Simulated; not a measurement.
## SnWO4 (Pnna): a sound gap and some common mistakes

Aim: a reference run on SnWO4 (Pnna), then inputs with one mistake each.

Program: an electronic-structure code. Level of theory: DFT, r2SCAN, plane waves, PAW. Results are calculated unless marked as measured.

## (1) Starting point

Symmetry: Pnna, No. 52, orthorhombic system. The conventional cell has a = 5.627 Å, b = 11.649 Å, c = 4.997 Å, α = 90.00°, β = 90.00°, γ = 90.00°. Nearest to Sn lie 4 O at 2.18 to 2.39 Å. Nearest to W lie 6 O at 1.80 to 2.14 Å. Nearest to O lie 2 W at 1.80 to 2.14 Å. Nearest to O lie 1 W at 1.89 Å and 2 Sn at 2.18 to 2.39 Å. Farther neighbours and most contacts between anions are not listed.

The cell and positions come from the Crystallography Open Database and are kept as given unless a step says otherwise. Spin-orbit coupling is left out unless a step names it. The default PAW set here is soft_2. Its files were made with PBE.

## (2) The sound run: r2SCAN bands

Levels along a band path, at the cheap level, show where the edges lie and whether the meshes to come will hold them.

Contents of input.yaml:

```yaml
crystal:
  lattice:
    - [5.627, 0.0, 0.0]
    - [0.0, 11.6486, 0.0]
    - [0.0, 0.0, 4.9973]
  atoms:
    - { symbol: Sn, position: [0.25, 0.0, 0.2196] }
    - { symbol: Sn, position: [0.25, 0.5, 0.2804] }
    - { symbol: Sn, position: [0.75, 0.0, 0.7804] }
    - { symbol: Sn, position: [0.75, 0.5, 0.7196] }
    - { symbol: W, position: [0.6677, 0.25, 0.25] }
    - { symbol: W, position: [0.8323, 0.75, 0.25] }
    - { symbol: W, position: [0.3323, 0.75, 0.75] }
    - { symbol: W, position: [0.1677, 0.25, 0.75] }
    - { symbol: O, position: [0.3765, 0.2987, 0.9988] }
    - { symbol: O, position: [0.1235, 0.7013, 0.9988] }
    - { symbol: O, position: [0.3765, 0.2013, 0.5012] }
    - { symbol: O, position: [0.1235, 0.7987, 0.5012] }
    - { symbol: O, position: [0.6235, 0.7013, 0.0012] }
    - { symbol: O, position: [0.8765, 0.2987, 0.0012] }
    - { symbol: O, position: [0.6235, 0.7987, 0.4988] }
    - { symbol: O, position: [0.8765, 0.2013, 0.4988] }
    - { symbol: O, position: [0.1019, 0.3961, 0.6037] }
    - { symbol: O, position: [0.3981, 0.6039, 0.6037] }
    - { symbol: O, position: [0.1019, 0.1039, 0.8963] }
    - { symbol: O, position: [0.3981, 0.8961, 0.8963] }
    - { symbol: O, position: [0.8981, 0.6039, 0.3963] }
    - { symbol: O, position: [0.6019, 0.3961, 0.3963] }
    - { symbol: O, position: [0.8981, 0.8961, 0.1037] }
    - { symbol: O, position: [0.6019, 0.1039, 0.1037] }
kpoints:
  mp_grid: { grid: [4, 2, 6] }
  band_path:
    path:
      - [[0.0, 0.0, 0.0], [0.5, 0.0, 0.0], [0.5, 0.5, 0.0], [0.0, 0.5, 0.0], [0.0, 0.0, 0.0], [0.0, 0.0, 0.5], [0.5, 0.0, 0.5], [0.5, 0.5, 0.5], [0.0, 0.5, 0.5], [0.0, 0.0, 0.5]]
      - [[0.5, 0.0, 0.0], [0.5, 0.0, 0.5]]
      - [[0.0, 0.5, 0.0], [0.0, 0.5, 0.5]]
      - [[0.5, 0.5, 0.0], [0.5, 0.5, 0.5]]
    npoints: 10
hamiltonian:
  xc: r2scan
scf:
  occupations: { method: fermi_dirac, width: 0.02 }
  n_extra_bands: 12
output:
  eigenvalues: true
  forces: true
  stress: true
```

On the command line:

```console
dft run input.yaml --threads 24 --pin off --max-ram 82944MiB --backend cuda --events-out ev --progress --plain --runs-dir out --devices 1 --max-vram 78GiB
```

Numbers of over 12 decimals in the logs are rounded to 6 here.

Log:

```text
scf.n_extra_bands = 12 over 104 filled bands (N_el = 208.0): the run solves 116 bands
GPUs: using 1 of 1 available (devices: 1).
Engine: dft, aarch64-unknown-linux-gnu
Pseudopotentials: kind: paw
Pseudopotential: Sn, paw, valence charge 14, recommended cutoff 500 eV (meta_gga), Sn.paw
Pseudopotential: W, paw, valence charge 14, recommended cutoff 500 eV (meta_gga), W.paw
Pseudopotential: O, paw, valence charge 6, recommended cutoff 500 eV (meta_gga), O.paw
Functional definition: r2SCAN
  parameter k0 = 0.174
  parameter k1 = 0.065
  parameter a1 = 4.9479
  exchange = r2scan_x(k0 = k0, k1 = k1, a1 = a1)
  correlation = r2scan_c
[...]
Crystal: 24 atoms, lattice volume = 327.556 Å³
Basis set: ecut = 500 eV, 8317 PW (Γ), exchange–correlation on 180×360×160 points (64 copies of the dense FFT grid, shifted against one another)
Bands: 116, of which v1, the nominal top of the filled ones, is band 104 counted from 1 (103 counted from 0)
Symmetry: 8 space group operations
Space group: Pnna (ITA 52), of the structure as read, at distance tolerance 6.9e-5 Å
k-points: 24 of 48
Non-local potential: Sn, projectors of the file, l = 0: 2, l = 1: 2, l = 2: 2, l = 3: 2
Non-local potential: W, projectors of the file, l = 0: 3, l = 1: 2, l = 2: 2, l = 3: 1
Non-local potential: O, projectors of the file, l = 0: 2, l = 1: 2, l = 2: 1
PAW form: soft (Blöchl's): semilocal exchange-correlation on the pseudo side does not see the compensation charge
PAW frozen core: Sn, regenerated for the run's functional (the file was generated under x = pbe(κ = 0.804, μ = 0.219515), c = pbe(β = 0.066725))
PAW frozen core: W, regenerated for the run's functional (the file was generated under x = pbe(κ = 0.804, μ = 0.219515), c = pbe(β = 0.066725))
PAW frozen core: O, regenerated for the run's functional (the file was generated under x = pbe(κ = 0.804, μ = 0.219515), c = pbe(β = 0.066725))
PAW one-centre angular grid: Sn, 590 points (default); XC on 249 of its mesh's 2787 points in the sphere
PAW one-centre angular grid: W, 590 points (default); XC on 160 Gauss nodes
PAW one-centre angular grid: O, 302 points (default); XC on 160 Gauss nodes
Initial density: superposition of atomic densities (neutral atoms: chi_scale 0, normalization atom), corrected by the library's trained network
Initial wavefunctions: pseudopotential atomic-orbital guess
[...]
Functional: x = r2scan, c = r2scan; τ floored in thin density (d = 2e-4 eV/Å³)
SCF iter   1: F=—  HF=-74847.701357 eV  |F-HF|=—  |Δ(HF+E_count)|=         —  Δρ=1.14e-2  dr2=5.24e-1  dr2_τ=1.43e0  ethr=1.77e-3  ⟨swp⟩=6.0  Hψ=10391  notcnv=0
preconditioner: auto → Resta (q_TF=auto, 2.529 Å⁻¹)  ε∞=4.9  [insulator: Δε(μ)=1.668 eV  Ē_g=13.721 eV  σ=0.020 eV  W_gap=1.00  n_scr=84 (ndim 8)  ℏωp=27.2 eV  f_vac=0.037  D(μ)=0.00/eV (n_scr^D=0)  ε∞_Penn≈4.9]
SCF iter   2: F=—  HF=-74847.977211 eV  |F-HF|=—  |Δ(HF+E_count)|=   2.76e-1  Δρ=5.98e-3  dr2=4.57e-2  dr2_τ=3.55e-2  ethr=2.52e-4  ⟨swp⟩=2.0  Hψ=5069  notcnv=0  defer=185
SCF iter   3: F=—  HF=-74847.982212 eV  |F-HF|=—  |Δ(HF+E_count)|=   5.00e-3  Δρ=2.97e-3  dr2=1.77e-2  dr2_τ=1.31e-3  ethr=2.20e-5  ⟨swp⟩=2.0  Hψ=4206  notcnv=0  defer=185
SCF iter   4: F=—  HF=-74847.983408 eV  |F-HF|=—  |Δ(HF+E_count)|=   1.20e-3  Δρ=5.42e-4  dr2=7.97e-4  dr2_τ=1.25e-4  ethr=8.50e-6  ⟨swp⟩=2.0  Hψ=4057  notcnv=0  defer=185
SCF iter   5: F=—  HF=-74847.983905 eV  |F-HF|=—  |Δ(HF+E_count)|=   4.98e-4  Δρ=1.80e-4  dr2=9.64e-5  dr2_τ=1.13e-5  ethr=3.83e-7  ⟨swp⟩=2.0  Hψ=4206  notcnv=0  defer=185
SCF iter   6: F=—  HF=-74847.983090 eV  |F-HF|=—  |Δ(HF+E_count)|=   8.15e-4  Δρ=1.21e-4  dr2=4.62e-5  dr2_τ=5.64e-6  ethr=4.64e-8  ⟨swp⟩=2.0  Hψ=4172  notcnv=0  defer=185
SCF iter   7: F=—  HF=-74847.983085 eV  |F-HF|=—  |Δ(HF+E_count)|=   5.24e-6  Δρ=2.09e-5  dr2=1.34e-6  dr2_τ=1.54e-7  ethr=2.22e-8  ⟨swp⟩=2.0  Hψ=4080  notcnv=0  defer=185
SCF iter   8: F=—  HF=-74847.983086 eV  |F-HF|=—  |Δ(HF+E_count)|=   6.64e-7  Δρ=6.07e-6  dr2=1.24e-7  dr2_τ=1.39e-8  ethr=6.45e-10  ⟨swp⟩=2.0  Hψ=4406  notcnv=0  defer=185
[...]
SCF 1 converged in 9 iterations: F = -74847.983086 eV  dr2 = 5.03e-9
[...]
SCF converged after 9 iterations
[...]
0.000000      -0.464531       0.000000
        0.000000       0.000000       0.107798
  P = ⅓ Tr σ = -0.3902 GPa (-3.902 kbar)
--- Band table (eV; the first three rows and the last of 24) ---
  k-point 0: bands = ["-68.5538", "-68.5538", "-68.5521", "-68.5521", "-32.2715", "-32.2715", "-32.2322", "-32.2322", "-32.2081", "-32.2081", "-32.1466", "-32.1466", "-32.0847", "-32.0846", "-32.0715", "-32.0715", "-12.2948", "-12.2314", "-12.2258", "-12.2093", "-12.1766", "-12.1444", "-11.9997", "-11.9924", "-11.9742", "-11.9695", "-11.9695", "-11.9693", "-11.9198", "-11.9166", "-11.8999", "-11.8987", "-11.8678", "- [...]
  k-point 1: bands = ["-68.5536", "-68.5536", "-68.5522", "-68.5522", "-32.2674", "-32.2674", "-32.2264", "-32.2264", "-32.2124", "-32.2124", "-32.1523", "-32.1523", "-32.0840", "-32.0838", "-32.0726", "-32.0725", "-12.2881", "-12.2321", "-12.2290", "-12.2188", "-12.1719", "-12.1483", "-11.9967", "-11.9916", "-11.9750", "-11.9717", "-11.9694", "-11.9683", "-11.9211", "-11.9161", "-11.8995", "-11.8986", "-11.8677", "- [...]
  k-point 2: bands = ["-68.5533", "-68.5533", "-68.5525", "-68.5525", "-32.2560", "-32.2560", "-32.2242", "-32.2242", "-32.2107", "-32.2107", "-32.1679", "-32.1679", "-32.0819", "-32.0817", "-32.0753", "-32.0753", "-12.2714", "-12.2378", "-12.2346", "-12.2321", "-12.1658", "-12.1560", "-11.9915", "-11.9898", "-11.9766", "-11.9747", "-11.9692", "-11.9680", "-11.9195", "-11.9146", "-11.8984", "-11.8981", "-11.8760", "- [...]
  k-point 23: bands = ["-68.5529", "-68.5529", "-68.5529", "-68.5529", "-32.2618", "-32.2618", "-32.2618", "-32.2618", "-32.1693", "-32.1693", "-32.1693", "-32.1693", "-32.0768", "-32.0768", "-32.0767", "-32.0767", "-12.2976", "-12.2976", "-12.2649", "-12.2649", "-12.0372", "-12.0372", "-12.0282", "-12.0282", "-11.9772", "-11.9772", "-11.9746", "-11.9746", "-11.9118", "-11.9118", "-11.9117", "-11.9117", "-11.8833", " [...]
```

Wall time 4.4 s (1 × NVIDIA GB200 (shared by 2 runs) with 24 threads of Arm Neoverse V2, shared host); peak memory 1.6 GiB.

Reading the cycles: dr2 is the Hartree energy of the density residual (eV), the measure of convergence; HF is the Harris–Foulkes estimate of the energy, which meets the free energy F at convergence.

This step gave:

| Property | Result |
| --- | --- |
| pressure | -0.3902 GPa |
| filled bands | 104 |
| gap | 1.505 eV |
| valence top at | k = (0.000, 0.000, 0.250) |
| conduction bottom at | Γ |
| least direct gap | 1.561 eV |

The gap is indirect, with the least direct gap 0.06 eV higher.

## (3) Faulty input 1

Changes to input.yaml since step 2:

```diff
@@ -31,10 +31,3 @@
 kpoints:
-  mp_grid: { grid: [4, 2, 6] }
-  band_path:
-    path:
-      - [[0.0, 0.0, 0.0], [0.5, 0.0, 0.0], [0.5, 0.5, 0.0], [0.0, 0.5, 0.0], [0.0, 0.0, 0.0], [0.0, 0.0, 0.5], [0.5, 0.0, 0.5], [0.5, 0.5, 0.5], [0.0, 0.5, 0.5], [0.0, 0.0, 0.5]]
-      - [[0.5, 0.0, 0.0], [0.5, 0.0, 0.5]]
-      - [[0.0, 0.5, 0.0], [0.0, 0.5, 0.5]]
-      - [[0.5, 0.5, 0.0], [0.5, 0.5, 0.5]]
-    npoints: 10
+  mp_grid: { grid: [1, 1, 1] }
 hamiltonian:
```

Log:

```text
[...]
GPUs: using 1 of 1 available (devices: 1).
[...]
device memory: the entry about to start is reckoned to put 2.9 GiB on a device that reports 180.7 GiB free (of which the cap on the GPU budget leaves the run 78.0 GiB)
GPU FFT provider: cuFFT
GPU libraries: cuBLAS 13.8.1, cuFFT 12.4.0, cuSOLVER 12.3.2
GPU matrix products: emulated (plane waves: as basis.precision tells), large ones in fixed point in workspaces of 1.00 GiB
Crystal: 24 atoms, lattice volume = 327.556 Å³
Basis set: ecut = 500 eV, 8317 PW (Γ), exchange–correlation on 180×360×160 points (64 copies of the dense FFT grid, shifted against one another)
Bands: 116, of which v1, the nominal top of the filled ones, is band 104 counted from 1 (103 counted from 0)
[... 1 set-up line left out ...]
[...]
k-points: 1
[...]
GPU buffer pool allocated for 162000 grid points (all kernels)
GPU transforms: local potential and band sums: pruned to the plane-wave sphere, on 45×90×40
[...]
SCF iter   1: F=—  HF=-74845.938322 eV  |F-HF|=—  |Δ(HF+E_count)|=         —  Δρ=1.69e-2  dr2=9.12e-1  dr2_τ=1.56e0  ethr=1.77e-3  ⟨swp⟩=6.0  Hψ=426  notcnv=0
[...]
SCF iter   9: F=-74846.143559 eV  HF=-74846.143559 eV  |F-HF|=9.02e-10  |Δ(HF+E_count)|=   6.06e-8  Δρ=1.36e-6  dr2=6.00e-9  dr2_τ=4.76e-10  ethr=4.81e-11  ⟨swp⟩=12.0  Hψ=476  notcnv=0
SCF 1 converged in 9 iterations: F = -74846.143559 eV  dr2 = 6.00e-9
[...]
SCF converged after 9 iterations
Free energy (F): -74846.143559 eV
[...]
Internal energy: -74846.143559 eV  (E = F + TS)
E sigma→0 (E₀):  -74846.143559 eV
Fermi energy:    9.658436 eV
[...]
--- Forces (eV/Å), atoms counted from 1 ---
  atom   1  Sn     0.00000000     0.00000000    -0.30672464
  atom   2  Sn    -0.00000000     0.00000000     0.30672464
  atom   3  Sn     0.00000000     0.00000000     0.30672464
  atom   4  Sn     0.00000000     0.00000000    -0.30672464
  atom   5  W      2.93079553    -0.00000000     0.00000000
  atom   6  W     -2.93079553    -0.00000000     0.00000000
  atom   7  W     -2.93079553    -0.00000000     0.00000000
  atom   8  W      2.93079553    -0.00000000     0.00000000
[...]
atom  21  O     -0.02152573     0.09326399    -0.14462879
  atom  22  O      0.02152573    -0.09326399    -0.14462879
  atom  23  O     -0.02152573    -0.09326399     0.14462879
  atom  24  O      0.02152573     0.09326399     0.14462879
  max |Σ_I F_I| component: 2.29e-16 eV/Å
--- Stress (GPa, compression-positive) ---
        2.434207       0.000000       0.000000
        0.000000      -2.297938       0.000000
        0.000000       0.000000       0.364254
  P = ⅓ Tr σ = 0.1668 GPa (1.668 kbar)
--- Band table (eV) ---
  k-point 0: bands = [... 100 lower, 7.4802, 8.3172, 8.7740, 8.8183, 10.4993, 10.5369, 11.2360, 11.2920, ... 8 higher]
```

Run time: 1.1 s. Hardware: 1 × NVIDIA GB200 (shared by 2 runs) with 24 threads; peak memory 1.1 GiB.

It printed:

* Fermi energy: 9.658 eV
* pressure: 0.1668 GPa
* gap: 1.681 eV
* least direct gap: 1.681 eV

Question: What is wrong here?

The run ended normally, though the input holds a fault or crude settings.

The fault: gap read at the zone centre alone. One k point gives a poor density, and only the levels at Γ. The gap by band count reads 1.68 eV against 1.50 eV.

## (4) Faulty input 2

Changes to input.yaml since step 3:

```diff
@@ -31,3 +31,16 @@
 kpoints:
-  mp_grid: { grid: [1, 1, 1] }
+  mp_grid: { grid: [4, 2, 6] }
+  band_path:
+    path:
+      - [0.0, 0.0, 0.0]
+      - [0.5, 0.0, 0.0]
+      - [0.5, 0.5, 0.0]
+      - [0.0, 0.5, 0.0]
+      - [0.0, 0.0, 0.5]
+      - [0.5, 0.0, 0.5]
+      - [0.5, 0.5, 0.5]
+      - [0.0, 0.5, 0.5]
+      - [0.0, 0.0, 0.25]
+      - [0.0, 0.4, 0.0]
+    npoints: 1
 hamiltonian:
@@ -35,4 +48,4 @@
 scf:
-  occupations: { method: fermi_dirac, width: 0.02 }
-  n_extra_bands: 12
+  occupations: { method: fermi_dirac, width: 1.0 }
+  n_extra_bands: 56
 output:
```

Log:

```text
[...]
GPUs: using 1 of 1 available (devices: 1).
[...]
Crystal: 24 atoms, lattice volume = 327.556 Å³
Basis set: ecut = 500 eV, 8317 PW (Γ), exchange–correlation on 180×360×160 points (64 copies of the dense FFT grid, shifted against one another)
Bands: 160, of which v1, the nominal top of the filled ones, is band 104 counted from 1 (103 counted from 0)
[... 1 set-up line left out ...]
[...]
k-points: 24 of 48
[...]
SCF iter   1: F=—  HF=-74854.165834 eV  |F-HF|=—  |Δ(HF+E_count)|=         —  Δρ=1.74e-2  dr2=1.96e0  dr2_τ=1.42e0  ethr=1.77e-3  ⟨swp⟩=6.3  Hψ=15750  notcnv=0
[...]
SCF iter   7: F=-74854.205980 eV  HF=-74854.205979 eV  |F-HF|=6.79e-8  |Δ(HF+E_count)|=   1.53e-8  Δρ=7.01e-6  dr2=9.09e-8  dr2_τ=1.66e-8  ethr=4.81e-11  ⟨swp⟩=7.2  Hψ=19639  notcnv=0
SCF 1 converged in 7 iterations: F = -74854.205980 eV  dr2 = 9.09e-8
[...]
NSCF: frozen V_eff on 10 k-points
SCF converged after 7 iterations
Free energy (F): -74854.205980 eV
[...]
```

Wall time 3.2 s (1 × NVIDIA GB200 (shared by 2 runs) with 24 threads); peak memory 1.4 GiB; 23 s of CPU time.

It printed:

* Fermi energy: 9.872 eV
* pressure: 4.904 GPa
* gap: 2.134 eV
* least direct gap: 2.180 eV

Question: What is the fault?

The run ended normally, though the input holds a fault or crude settings.

The fault: smearing of electronvolts. Such a width moves electrons across the gap and changes the density. The gap by band count reads 2.13 eV against 1.50 eV.

## (5) Faulty input 3

Changes to input.yaml since step 4:

```diff
@@ -32,15 +32,3 @@
   mp_grid: { grid: [4, 2, 6] }
-  band_path:
-    path:
-      - [0.0, 0.0, 0.0]
-      - [0.5, 0.0, 0.0]
-      - [0.5, 0.5, 0.0]
-      - [0.0, 0.5, 0.0]
-      - [0.0, 0.0, 0.5]
-      - [0.5, 0.0, 0.5]
-      - [0.5, 0.5, 0.5]
-      - [0.0, 0.5, 0.5]
-      - [0.0, 0.0, 0.25]
-      - [0.0, 0.4, 0.0]
-    npoints: 1
+  KSPACING: 0.2
 hamiltonian:
@@ -48,4 +36,4 @@
 scf:
-  occupations: { method: fermi_dirac, width: 1.0 }
-  n_extra_bands: 56
+  occupations: { method: fixed }
+  n_extra_bands: 12
 output:
```

Log:

```text
Error: YAML parse error: error: line 33 column 3: unknown field `KSPACING`, expected one of mp_grid, list, band_path, initial_grid, further_shifts
  --> <input>:33:3
   |
31 | kpoints:
32 |   mp_grid: { grid: [4, 2, 6] }
33 |   KSPACING: 0.2
   |   ^ unknown field `KSPACING`, expected one of mp_grid, list, band_path, initial_grid, further_shifts
34 | hamiltonian:
35 |   xc: r2scan
   |
```

Run time: 0.02 s. Hardware: 24 threads; peak memory 0.018 GiB.

Question: What is wrong here?

The run ended with an error.

The program's message: “Error: YAML parse error: error: line 33 column 3: unknown field `KSPACING`, expected one of mp_grid, list, band_path, initial_grid, further_shifts”

The fault: a key or word of another program. The word belongs to another program; here the wavefunction cutoff is basis.ecutwfc, the mesh kpoints.mp_grid and the screened hybrid hse06.

## (6) Faulty input 4

Changes to input.yaml since step 5:

```diff
@@ -32,3 +32,15 @@
   mp_grid: { grid: [4, 2, 6] }
-  KSPACING: 0.2
+  band_path:
+    path:
+      - [0.0, 0.0, 0.0]
+      - [0.5, 0.0, 0.0]
+      - [0.5, 0.5, 0.0]
+      - [0.0, 0.5, 0.0]
+      - [0.0, 0.0, 0.5]
+      - [0.5, 0.0, 0.5]
+      - [0.5, 0.5, 0.5]
+      - [0.0, 0.5, 0.5]
+      - [0.0, 0.0, 0.25]
+      - [0.0, 0.4, 0.0]
+    npoints: 1
 hamiltonian:
@@ -38,2 +50,3 @@
   n_extra_bands: 12
+  max_iter: 3
 output:
```

Log:

```text
scf.n_extra_bands = 12 over 104 filled bands (N_el = 208.0): the run solves 116 bands
GPUs: using 1 of 1 available (devices: 1).
[... 11 set-up lines left out ...]
device memory: the entry about to start is reckoned to put 21.2 GiB on a device that reports 167.2 GiB free (of which the cap on the GPU budget leaves the run 78.0 GiB)
GPU FFT provider: cuFFT
GPU libraries: cuBLAS 13.8.1, cuFFT 12.4.0, cuSOLVER 12.3.2
GPU matrix products: emulated (plane waves: as basis.precision tells), large ones in fixed point in workspaces of 1.00 GiB
Crystal: 24 atoms, lattice volume = 327.556 Å³
Basis set: ecut = 500 eV, 8317 PW (Γ), exchange–correlation on 180×360×160 points (64 copies of the dense FFT grid, shifted against one another)
Bands: 116, of which v1, the nominal top of the filled ones, is band 104 counted from 1 (103 counted from 0)
[... 2 set-up lines left out ...]
k-points: 24 of 48
[... 12 set-up lines left out ...]
GPU buffer pool allocated for 162000 grid points (all kernels)
GPU transforms: local potential and band sums: pruned to the plane-wave sphere, on 45×90×40
[... 1 set-up line left out ...]
SCF iter   1: F=—  HF=-74847.705128 eV  |F-HF|=—  |Δ(HF+E_count)|=         —  Δρ=1.14e-2  dr2=5.18e-1  dr2_τ=1.43e0  ethr=1.77e-3  ⟨swp⟩=9.2  Hψ=27049  notcnv=0
preconditioner: auto → Resta (q_TF=auto, 2.529 Å⁻¹)  ε∞=4.9  [insulator: Δε(μ)=1.668 eV  Ē_g=13.721 eV  n_scr=84 (ndim 8)  ℏωp=27.2 eV  f_vac=0.037  ε∞_Penn≈4.9]
SCF iter   2: F=—  HF=-74847.978153 eV  |F-HF|=—  |Δ(HF+E_count)|=   2.73e-1  Δρ=5.92e-3  dr2=4.46e-2  dr2_τ=3.46e-2  ethr=2.49e-4  ⟨swp⟩=7.1  Hψ=18386  notcnv=0
SCF iter   3: F=—  HF=-74847.982381 eV  |F-HF|=—  |Δ(HF+E_count)|=   4.23e-3  Δρ=2.94e-3  dr2=1.75e-2  dr2_τ=1.29e-3  ethr=2.14e-5  ⟨swp⟩=5.0  Hψ=15728  notcnv=0
Error: did not converge after 3 iterations: dr2 = 1.75e-2 (threshold 1.00e-7), under the density mixer `msr1`, which `scf.mixing.algorithm: auto` chose by the deck's other keys (type `scf.mixing.algorithm: msr1` to keep it); at k-index 4, counted from 0 in this SCF's own list of k-points, the highest band that the last eigensolve's fill by count filled, 8.896545 eV, and the lowest that it left empty, 10.467224 eV, la [...]
```

Run time: 1.9 s. Hardware: 1 × NVIDIA GB200 (shared by 2 runs) with 24 threads; peak memory 1.1 GiB.

Q: What is the fault?

The run stopped without converging, so none of its numbers is a property of the system.

The program's message: “Error: did not converge after 3 iterations: dr2 = 1.75e-2 (threshold 1.00e-7), under the density mixer `msr1`, which `scf.mixing.algorithm: auto` chose by the deck's other keys (type `scf.mixing.algor …”

The fault: too few SCF iterations. The loop ends before the density is self-consistent.

## (7) Summary of results

```
sound run                         : gap 1.50 eV
gap read at the zone centre alone : converged, gap 1.68 eV
smearing of electronvolts         : converged, gap 2.13 eV
a key or word of another program  : refused
too few SCF iterations            : not converged
```

What this shows: 2 of the 4 faulty inputs ran to the end and printed a gap: a normal exit is no proof of a sound input, and warnings, forces and pressure in the log are worth a look.

[Paths, hosts, dates, memory and timing lines, banners, echoed tables and standing remarks are left out of the program output.]

[Logs are printed without paths, hosts, clocks, repeated set-up lines and the standing remarks that a program may print on its own settings, such as how far it seeks lower states.]

[Runs of the session that timed out or met a known fault of the program may be left out.]

[Cells called generated may have been cut or substituted from an entry of the Crystallography Open Database or the Materials Project.]

[Hosts, paths, dates, database ids (printed as entryN), source tags and the programs' standing remarks are cut or masked in the printed files.]
